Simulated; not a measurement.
# The vacancy V_O in MgO (Fm-3m) at charge −1, part 2 of 2

Aim: the structure, spin and electronic states of V_O in MgO (Fm-3m) with charge −1. The model is a cell of 54 host atoms with 1 O taken out.

Plane-wave PAW DFT, r2SCAN; relaxation and single points of a defect supercell at fixed charge in a uniform background.

So far: Set-up; Geometry, r2SCAN.

## Step 3: Single point on the relaxed structure

Level of this step: plane-wave PAW DFT, r2SCAN; single point of a charged defect supercell on the structure relaxed with r2SCAN; PAW set soft_1.

The relaxed structure is kept and the sampling changed to a 2×2×2 shifted mesh. This run also reports how far each state near the gap is spread, and the spin density at the nuclei.

The sampling is now a 2×2×2 shifted mesh.

qm1_M1.point/input.yaml reads:

```yaml
crystal:
  checkpoint: "../qm1_M1.relax.run"
  host: checkpoint
total_charge: -1
basis:
  ecutwfc: 500
  xc_grid: 2
hamiltonian:
  xc: r2scan
  pseudopotentials: { kind: paw, paw: { folder: soft_1 } }
kpoints:
  mp_grid: { grid: [2, 2, 2], shift: [0.5, 0.5, 0.5] }
magnetization:
  spin_polarized: true
  initial_magnetization: 1
  spin_locking: { lock_magnetization: hard }
scf:
  occupations: { method: fermi_dirac, width: 0.01 }
  max_iter: 100
output:
  forces: true
  eigenvalues: true
  charged_corrections:
    epsilon: 3.24
    static_epsilon: 10.37
    defect_position: [0.5, 0.5, 0.5]
  eigenstates: { localisation: true }
  populations: true
  efg: {}
  band_densities: [{ bands: [v1, v1] }, { bands: [c1, c1] }]
  write_density: true
  write_potential: true
  volumetric_format: npy
checkpoint:
  read: "../qm1_M1.relax.run"
  write: "../qm1_M1.point.run"
  compress: false
  write_wavefunctions: false
  write_every: 100000
```

On the command line:

```
$ dft run input.yaml --threads 4 --pin off --max-ram 7536MiB --backend cpu --events-out ev --progress --plain --runs-dir out
```

Numbers of over 12 decimals in the logs are rounded to 6 here.

Log:

```text
[...]
crystal.checkpoint: the structure is that of <dir>, a `relax` run, at its step 8: its result, under r2scan at a charge of -1 e; 53 atoms read, 0 with a starting moment; crystal.structure_sha256 for this input is
[...]
Crystal: 53 atoms, lattice volume = 458.870 Å³
Basis set: ecut = 500 eV, 11575 PW (Γ), exchange–correlation on 128×128×128 points (8 copies of the dense FFT grid, shifted against one another)
Bands: 267, of which v1, the nominal top of the filled ones, is band 214 counted from 1 (213 counted from 0)
Symmetry: 1 space group operations
[...]
k-points: 4 of 8 (time reversal used)
[...]
Stability of the state it starts from, as read at its close in the collinear treatment: not read, because the mixer in use, unlike msr1, does not test its closes by its own steps (another_mixer); its run was given moments
Starting moments: Σ|m| = 1 μB on 53 of 53 sites; this step starts from the density that it was given
[...]
SCF iter  17: F=-66862.736469 eV  HF=-66862.736469 eV  |F-HF|=3.64e-10  |Δ(HF+E_count)|=   4.94e-8  Δρ=6.65e-7 (↑6.65e-7 ↓3.12e-7)  dr2=3.68e-9  dr2_τ=3.05e-11  dr2_m=3.95e-10  M=1.000 μB ∫|m|=1.118 μB  ethr=2.43e-12  ⟨swp⟩=9.0  Hψ=12325  notcnv=0
SCF 1 converged in 17 iterations: F = -66862.736469 eV  dr2 = 3.68e-9
[...]
this state was not tested for a lower state beside it, because the mixer in use, unlike msr1, does not test its closes by its own steps (another_mixer; see scf.mixing.algorithm and scf.lower_state_search)
SCF converged after 17 iterations
Magnetization: 1.0000 μB (214.0000 up, 213.0000 down)
Absolute magnetization: 1.1105 μB (∫|ρ↑−ρ↓|, with the PAW one-centre terms)
[...]
Per-site moments (μB) at R_I (Å): [(0.00126502, 0.842560), (0.00137356, 0.842099), (0.000609354, 0.839170), [... 50 left out ...]
Free energy (F): -66862.736469 eV
[...]
Internal energy: -66862.736276 eV  (E = F + TS)
E sigma→0 (E₀):  -66862.736373 eV
Entropy (-TS):   -0.000193 eV (-0.004 meV/atom)
Fermi energy:    16.088870 (↑ 16.204190, ↓ 14.135987) eV
[...]
--- Forces (eV/Å), atoms counted from 1 ---
  atom   1  Mg    -0.00011956     0.00206329     0.00052317
  atom   2  O     -0.01013232    -0.01000530    -0.01074518
  [... 9 atoms left out ...]
  atom  12  O      0.09933031     0.00075570    -0.09725094
  [... 11 atoms left out ...]
  atom  24  O     -0.00005518     0.09680458    -0.09825200
  [... 3 atoms left out ...]
  atom  28  Mg    -0.09423195    -0.09597291     0.38667908
  [... 3 atoms left out ...]
  atom  32  Mg    -0.09722723     0.38245654    -0.09857331
  [... 1 atom left out ...]
  atom  34  Mg    -0.38623595     0.09578469     0.09496841
  [... 4 atoms left out ...]
  atom  39  O     -0.09988689     0.09880113    -0.00133886
  [... 3 atoms left out ...]
  atom  43  O     -0.09823452    -0.00090507     0.09982481
  atom  44  Mg     0.38693331    -0.09563146    -0.09423235
  [... 1 atom left out ...]
  atom  46  Mg     0.09538856    -0.38338672     0.09594061
  [... 3 atoms left out ...]
  atom  50  Mg     0.09390794     0.09687540    -0.38588290
  [... 3 atoms left out ...]
  max |Σ_I F_I| component: 7.39e-3 eV/Å
--- PAW observables at the nuclei: V_zz in 10²¹ V/m², potentials from the cell's mean, atoms counted from 1 ---
  [... 22 lines on atoms farther from the defect left out ...]
  atom  12  O  V_zz =    +0.262356   η = 0.8856   by run symmetry: allowed
            electrostatic potential = -625.396989 V   contact ρ = 2153.141051 e/Å³   contact ρ_s (e/Å³): all electrons +0.023443, valence +0.026139
  [... 22 lines on atoms farther from the defect left out ...]
  atom  24  O  V_zz =    +0.261490   η = 0.8804   by run symmetry: allowed
[...]
atom  28  Mg V_zz =    -0.794061   η = 0.2654   by run symmetry: allowed
[...]
atom  32  Mg V_zz =    -0.796698   η = 0.2639   by run symmetry: allowed
[...]
atom  34  Mg V_zz =    -0.794500   η = 0.2640   by run symmetry: allowed
[...]
atom  39  O  V_zz =    +0.262603   η = 0.8766   by run symmetry: allowed
[...]
atom  43  O  V_zz =    +0.261568   η = 0.8863   by run symmetry: allowed
[...]
atom  44  Mg V_zz =    -0.793104   η = 0.2671   by run symmetry: allowed
[...]
atom  46  Mg V_zz =    -0.797789   η = 0.2615   by run symmetry: allowed
[...]
atom  50  Mg V_zz =    -0.794923   η = 0.2638   by run symmetry: allowed
[...]
--- Charged-cell corrections in eV (Makov–Payne, q = -1.000 e, ε = 3.240 of the electrons, 10.370 with the ions) ---
[...]
E_corr1          = +0.832121  (monopole, q²α_M/2εL)
  F Makov-Payne    = n/a  (the rows are of the electrons' constant alone; dft place-levels tells what screens the charge)
[...]
--- Band table (eV; the first three rows and the last of 8) ---
[...]
[... further k-points left out ...]
--- Löwdin populations: 53 sites ---
  site symbol       q [e]    m [muB]
     0     Mg      8.4346     0.0052
     1      O      7.4489     0.0021
  [... 9 atoms left out ...]
    11      O      7.4557     0.0037
  [... 11 atoms left out ...]
    23      O      7.4557     0.0037
  [... 3 atoms left out ...]
    27     Mg      8.6355     0.0635
  [... 3 atoms left out ...]
    31     Mg      8.6362     0.0643
  [... 1 atom left out ...]
    33     Mg      8.6353     0.0632
  [... 4 atoms left out ...]
    38      O      7.4557     0.0037
  [... 3 atoms left out ...]
    42      O      7.4556     0.0037
    43     Mg      8.6353     0.0632
  [... 1 atom left out ...]
    45     Mg      8.6362     0.0643
  [... 3 atoms left out ...]
    49     Mg      8.6355     0.0635
  [... 3 atoms left out ...]
  spilling = 0.009937 (of n_electrons = 427.000000)
--- Band densities, each state counted as filled ---
  window                                       electrons  max residual (eV)  cut levels
  bands: [v1, v1]                    1.000000 + 1.000000             1.3e-4           0
  bands: [c1, c1]                    1.000000 + 1.000000             4.6e-4           0
```

It took 4.9 min on 4 threads of Intel Xeon Platinum 8259CL at 2.50GHz (Skylake/Cascade Lake), shared host; peak memory 3.4 GiB.

In the SCF lines HF is the Harris–Foulkes energy and dr2 the Hartree energy of the density residual, in eV; the loop may stop once dr2 is under the threshold and the program's other checks hold. Hψ counts applications of the Hamiltonian.

Under r2SCAN at a 2×2×2 shifted mesh the largest force component on this structure is 0.39 eV/Å, so it isn't at rest in these settings.

States next to the filling edge at the first k-point, on the run's own zero (eigenstates.tsv). The participation number counts the atoms that a state is spread over, of 53; bands count from 0.

```csv
spin,band,energy (eV),occupation,participation,largest share on,share
down,207,8.128,1.00,30.9,O12,0.04
down,208,8.238,1.00,25.2,O22,0.07
down,209,8.239,1.00,25.1,O10,0.07
down,210,8.561,1.00,24.8,O22,0.06
down,211,8.561,1.00,24.8,O10,0.06
down,212,11.978,1.00,10.9,Mg28,0.12
down,213,16.037,0.00,51.2,O6,0.03
down,214,17.192,0.00,14.7,Mg32,0.12
down,215,17.194,0.00,14.7,Mg34,0.13
down,216,17.375,0.00,34.6,Mg32,0.05
down,217,18.150,0.00,47.7,O2,0.04
up,208,8.213,1.00,25.8,O22,0.06
up,209,8.214,1.00,25.7,O10,0.06
up,210,8.536,1.00,26.1,O22,0.05
up,211,8.536,1.00,26.0,O26,0.05
up,212,11.579,1.00,11.4,Mg28,0.12
up,213,15.797,1.00,35.7,Mg32,0.05
up,214,16.413,0.00,32.1,Mg32,0.06
up,215,17.179,0.00,15.2,Mg28,0.12
up,216,17.180,0.00,15.2,Mg32,0.12
up,217,17.922,0.00,50.7,O53,0.03
up,218,18.101,0.00,51.8,O22,0.02
```

Löwdin populations of the atoms near the centre, and their excess over far atoms of the same element, which can also hold differences between inequivalent host sites (the log counts sites from 0):

```csv
atom,distance from the centre (Å),electrons,excess
Mg46,2.01,8.636,0.204
Mg50,2.01,8.635,0.203
Mg34,2.01,8.635,0.203
Mg44,2.02,8.635,0.203
Mg28,2.02,8.635,0.203
Mg32,2.02,8.636,0.204
O39,2.89,7.456,0.003
O24,2.89,7.456,0.003
```

The atoms' spheres hold 0.35 of the 1 μB, none over 0.03 μB.

Isotropic hyperfine couplings from the contact spin densities (Fermi contact term with core polarisation, no dipolar part), the largest:

```
atom  isotope  distance from the centre (Å)  contact spin density (e/Å³)  A (MHz)
 O45      17O                          2.92                         1.25   -112.7
 O10      17O                          2.93                         1.25   -112.7
 O29      17O                          2.92                         1.25   -112.5
 O26      17O                          2.93                         1.25   -112.5
 O33      17O                          2.92                         1.25   -111.8
 O22      17O                          2.93                         1.24   -111.8
Mg46     25Mg                          2.01                        0.897    -36.4
Mg32     25Mg                          2.02                        0.897    -36.4
Mg50     25Mg                          2.01                        0.885    -35.9
Mg28     25Mg                          2.02                        0.885    -35.9
```

Spin density in the ac plane at fractional y = 0.500, through the centre, with atoms of O within 0.45 Å of it.

Ten even steps from '0' (-0.01 e/Å³) to '9' (0.11 e/Å³), each cell a mean:
```
000000000011111000000000
000000000001100000000000
000010000001100000000000
000110000014510000011000
000000000004941000011000
000000000000220000000000
000000000111100000000000
000000000023432100000000
000000000013675310000000
100000111002588520010001
110120123100268730241001
111284025420025641295111
110156025763002331044111
110012014786200121001001
000000002577410001000000
000000001245531000000000
000000000012221000000000
000000000000011000000000
000110000026400000000000
000111000015820000001100
000011000001210000001000
000000000000100000000000
000000000011110000000000
000000000011111000000000
```
Columns run along a (8.7 Å), rows up along c (8.7 Å). Atoms in or near the plane, at fractional coordinates: O at (0.17, 0.17), O at (0.16, 0.50), O at (0.17, 0.83), O at (0.50, 0.16), O at (0.50, 0.84), O at (0.83, 0.17), O at (0.84, 0.50), O at (0.83, 0.83).

Valence density in the ac plane at fractional y = 0.500, through the centre, with atoms of O within 0.45 Å of it. It is the smooth field of the valence electrons, not physical close to the nuclei.

Ten even steps from '_' (0.1 e/Å³) to '@' (7.4 e/Å³), each cell a mean:
```
________________________________________________
____....____________..::..__________....________
____--++==..________--**++..________::++==..____
____::%%@@==________::%%@@==..______::%%@@==____
____..==%%++..______..==%%++..______..==%%++..__
______..::--..__________::::..________..::::..__
________________________________________________
________________________________________________
________________________________________________
____....____________________________......______
____--++==..________________________::++==..____
____--@@@@--________________________::%%@@++..__
____..==%%++..________________________==%%**::__
______..::::..________________________..::--..__
________________________________________________
________________________________________________
________________________________________________
____....____________....____________....________
____--++==..________::++--..________--++==..____
____::%%@@==________::%%@@==________::%%@@==____
____..==%%++..______..==@@++..______..==%%++..__
______..::--..________..----..________..::--..__
________________________________________________
________________________________________________
```
Columns run along a (8.7 Å), rows up along c (8.7 Å). Atoms in or near the plane, at fractional coordinates: O at (0.17, 0.17), O at (0.16, 0.50), O at (0.17, 0.83), O at (0.50, 0.16), O at (0.50, 0.84), O at (0.83, 0.17), O at (0.84, 0.50), O at (0.83, 0.83).

Electrostatic potential energy in the ac plane at fractional y = 0.500, through the centre, with atoms of O within 0.45 Å of it. With pseudopotentials it is smooth inside the atoms' cores, unlike the true potential.

Ten even steps from '_' (-29 eV) to '@' (15 eV), each cell a mean:
```
@@@@@@@@@@%%%%%%@@@@@@@@@@@@%%%%@@@@@@@@@@%%%%%%
@@@@##**%%@@%%%%@@@@**++##@@%%%%@@@@##**%%@@%%%%
@@%%--..::##@@%%@@%%--__::**@@@@@@@@--..::##@@%%
@@@@==____::%%@@@@@@==____::%%@@@@@@==____::%%@@
@@@@##::____**@@@@@@%%::__..**@@@@@@##::__..**@@
%%%%@@##==--##@@%%%%@@%%++==##@@%%%%@@##==--##@@
%%%%%%@@@@@@@@@@@@%%%%@@@@@@@@@@%%%%%%@@@@@@@@@@
@@%%%%@@@@@@@@@@@@@@@@@@@@@@@@@@@@%%%%@@@@@@@@@@
@@@@@@@@@@@@%%%%@@@@@@@@@@@@@@@@@@@@@@@@@@@@%%%%
@@@@##**%%@@%%%%@@@@@@@@@@@@@@@@@@@@##**%%@@%%%%
@@%%--..::##@@@@@@@@@@@@@@@@@@@@@@@@==..::**@@@@
@@%%--____--@@@@@@@@@@@@@@@@@@@@@@@@++____::##@@
@@@@##::__..##@@@@@@@@@@@@@@@@@@@@@@%%::____++@@
@@%%@@##====%%@@@@@@@@@@@@@@@@@@@@%%@@%%==--**@@
@@%%%%@@@@%%@@@@@@@@@@@@@@@@@@@@@@%%%%@@@@%%@@@@
@@%%%%@@@@@@@@@@@@@@@@@@@@@@@@@@@@@@%%@@@@@@@@@@
@@@@@@@@@@%%%%%%@@@@@@@@@@@@%%%%@@@@@@@@@@%%%%%%
@@@@##**%%@@%%%%@@@@%%##@@@@%%%%@@@@##**%%@@%%%%
@@%%--__::##@@%%@@%%==..--##@@@@@@@@--__::##@@%%
@@@@==____::%%@@@@@@==____::%%@@@@@@==____::%%@@
@@@@##::____**@@@@@@##::__..**@@@@@@##::__..**@@
%%%%@@##==--##@@%%%%@@##----##@@%%%%@@##==--##@@
%%%%%%@@@@%%@@@@%%%%%%@@%%%%@@@@%%%%%%@@@@%%@@@@
@@%%%%@@@@@@@@@@@@@@@@@@@@@@@@@@@@%%%%@@@@@@@@@@
```
Columns run along a (8.7 Å; values clipped at the 3rd and 97th percentile), rows up along c (8.7 Å). Atoms in or near the plane, at fractional coordinates: O at (0.17, 0.17), O at (0.16, 0.50), O at (0.17, 0.83), O at (0.50, 0.16), O at (0.50, 0.84), O at (0.83, 0.17), O at (0.84, 0.50), O at (0.83, 0.83).

From the caveats of place-levels on the r2SCAN run of this state at a 2×2×2 shifted mesh, each cut to its opening words:

- charge −1 (1 μB): a band-filling correction moves a carrier to the host's band edge, which changes its energy by -0.982 eV
- charge −1 (1 μB): its alignment with the host at atomic sites is doubtful: the cell is too small to show whether the defect's potential has decayed: take a larger one
- charge −1 (1 μB): the host's ions (past the first shell or, of a walk that freed a part, those that it held) aren't shown at rest: they stand up to 0.041 Å off their sites, 0.51 [...]
- charge −1 (1 μB): its moments are held at its close (magnetization.spin_locking), by a field of 0.052 eV a Bohr magneton, and its energy and levels are of the state that this [...]
- charge −1 (1 μB): flagged: stability check not made

## Step 4: What came out

```
charge                                                                 : −1
total moment                                                           : 1.00 μB, locked in the input
energy gained in the first finished relaxation of this state as set up : 0.95 eV, from the randomly displaced start
largest displacement from the ideal sites                              : 0.04 Å
atoms nearest to the centre                                            : Mg 2.01, Mg 2.01, Mg 2.01, Mg 2.02, Mg 2.02, Mg 2.02 Å
states at the filling edge                                             : highest filled above lowest empty
```

**Reading.** At charge −1 the cell relaxes by 0.95 eV from its start (a figure that depends in part on that start) in its first finished relaxation; after the last one (r2SCAN) atoms stand up to 0.04 Å from the ideal sites. place-levels (r2SCAN) holds charge −1 at 1 μB, and puts (0/−1) at 6.76 eV (with band filling) above the valence top, with a gap of 6.66 eV. The energy fell by 0.946 eV from the randomly displaced start; against the sites as typed, O45 ends farthest off, by 0.04 Å, once the mean shift is taken out. Against a neutral run at the same places, place-levels reads the difference in charge as narrow (0.86 Å where it is widest against the cell, wide from 1.22 Å); the carrier so read can be that of either run. Under r2SCAN at a 2×2×2 shifted mesh, the highest filled level lies above the lowest empty one, over k-points or spin channels, under a smearing of 0.01 eV. Under r2SCAN at a 2×2×2 shifted mesh, the place-levels run that reads this state adds a band-filling term of -0.98 eV, which it does where it finds carriers beyond a band edge of the host. Under r2SCAN the spin or a carrier reads as spread out; as far as it is, those hyperfine couplings shrink as the cell grows and aren't those of a centre alone. What this leaves open: the images are only 8.7 Å apart; r2SCAN makes the gap too small and tends to spread out bound carriers; force components of up to 0.39 eV/Å remain in a run at the final settings.

[Logs are printed without paths, hosts, clocks, repeated set-up lines and the standing remarks that a program may print on its own settings, such as how far it seeks lower states.]

[Hosts, paths, dates, database ids (printed as entryN), source tags and the programs' standing remarks are cut or masked in the printed files.]

[A defect's name tells the site on which it was built; relaxed atoms can leave that site.]

[For some hosts the program warned that the k-mesh of the response run may be too coarse for force constants and the static dielectric constant; such warnings are not shown here.]
